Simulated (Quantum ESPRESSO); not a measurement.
# ZnS: vibrational entropy S against temperature, fitted and tested on a withheld row

The database entry behind the starting cell differs from later determinations by our own check (about 0.1 % short), so it need not match the best structure at ambient conditions.

System: ZnS, 1 Zn and 1 S in the cell, space group F-43m. Cell as run: a = 3.852, b = 3.852, c = 3.852 Å, angles 60.0, 60.0, 60.0°, 2 atoms. From the study “ZnS (F-43m): from the cell to the phonon bands”.

Method: DFT PBE, scalar-relativistic, plane waves, PseudoDojo norm-conserving pseudopotentials (Quantum ESPRESSO 7.5). Settings shared by all rows: cutoff 92 Ry, 10×10×10 k-mesh, fixed occupations, 2×2×2 q-mesh, acoustic sum rule “simple”, DOS mesh 14×14×14. These are harmonic frequencies at zero temperature: anharmonic shifts and linewidths and thermal expansion are left out. The q mesh stands for a supercell only 7.7 Å across, so branches between the solved wavevectors are rough.

Harmonic thermodynamic functions per atom, summed over the density of states scaled to three modes an atom; melting is ignored.

The table, with one value held back:

| temperature (K) | vibrational entropy S (J/mol-atom/K) |
| --- | --- |
| 0 | 0.00 |
| 50 | 3.18 |
| 100 | 9.75 |
| 200 | 21.67 |
| 300 | 30.48 |
| 400 | ? |
| 500 | 42.51 |
| 600 | 46.93 |
| 700 | 50.69 |
| 800 | 53.97 |
| 900 | 56.88 |
| 1000 | 59.48 |

**Question.** What vibrational entropy S should the row at temperature = 400 K hold? Fit a suitable law to the other rows.

**Law.** At high temperature the harmonic entropy is S = 3R [ln(T/θ₀) + 1] + b/T², with kθ₀ the geometric mean of ħω, so S − 3R ln T is a straight line in 1/T² (3R = 24.943 J/(mol K), T in K). Only rows from 300 K up are used. In symbols, S − 3R ln T = c0 + c1 (10⁴/T²), with vibrational entropy S in J/mol-atom/K.

**Fit.** Least squares on 7 rows: the means are 0.0338953 for 10⁴/T² and -112.575 for S − 3R ln T; the sums about the means are Sxx = 0.00758787 and Sxy = 0.0773354. So c1 = Sxy/Sxx = 10.192 and c0 = -112.575 − c1 × 0.0338953 = -112.921.

| temperature (K) | 10⁴/T² | S − 3R ln T | computed | fit | computed − fit |
| --- | --- | --- | --- | --- | --- |
| 300 | 0.11111 | -111.7917 | 30.48 | 30.483 | -0.003 |
| 500 | 0.04 | -112.5035 | 42.51 | 42.500 | 0.010 |
| 600 | 0.027778 | -112.6312 | 46.93 | 46.923 | 0.007 |
| 700 | 0.020408 | -112.7162 | 50.69 | 50.693 | -0.003 |
| 800 | 0.015625 | -112.7669 | 53.97 | 53.975 | -0.005 |
| 900 | 0.012346 | -112.7949 | 56.88 | 56.880 | 0.000 |
| 1000 | 0.01 | -112.8229 | 59.48 | 59.484 | -0.004 |

The intercept is 3R (1 − ln θ₀), so θ₀ = exp(1 − c0/3R) = 251 K, or 175 cm⁻¹.

**Prediction.** At temperature = 400 K, 10⁴/T² = 0.0625, the fit gives S − 3R ln T = -112.2840, so the law predicts 37.163 J/mol-atom/K. The computed value is 37.17 J/mol-atom/K, within one unit of its last digit of the prediction. The row lies between fitted rows, so this is an interpolation.

Measured cost of this study's runs, whether or not they are used above (PBE, ZnS, 2 atoms, k-mesh 10×10×10, cutoff 92 Ry), on shared hosts:

| program | run | q-mesh | hardware | wall time |
| --- | --- | --- | --- | --- |
| Quantum ESPRESSO's pw.x | SCF | – | 4 MPI ranks of Arm Neoverse V1 | 18 s |
| Quantum ESPRESSO's ph.x | phonons by linear response | 2×2×2 | 4 MPI ranks of Arm Neoverse V1 | 38 min |
| Quantum ESPRESSO's matdyn.x | phonon density of states | 2×2×2 | 1 thread of Arm Neoverse V1 | 2.5 s |

Each time is that of one step. Some steps read the files of earlier runs, which need not all be listed here.

[Hosts, paths, dates, database ids (printed as entryN), source tags and the programs' standing remarks are cut or masked in the printed files.]
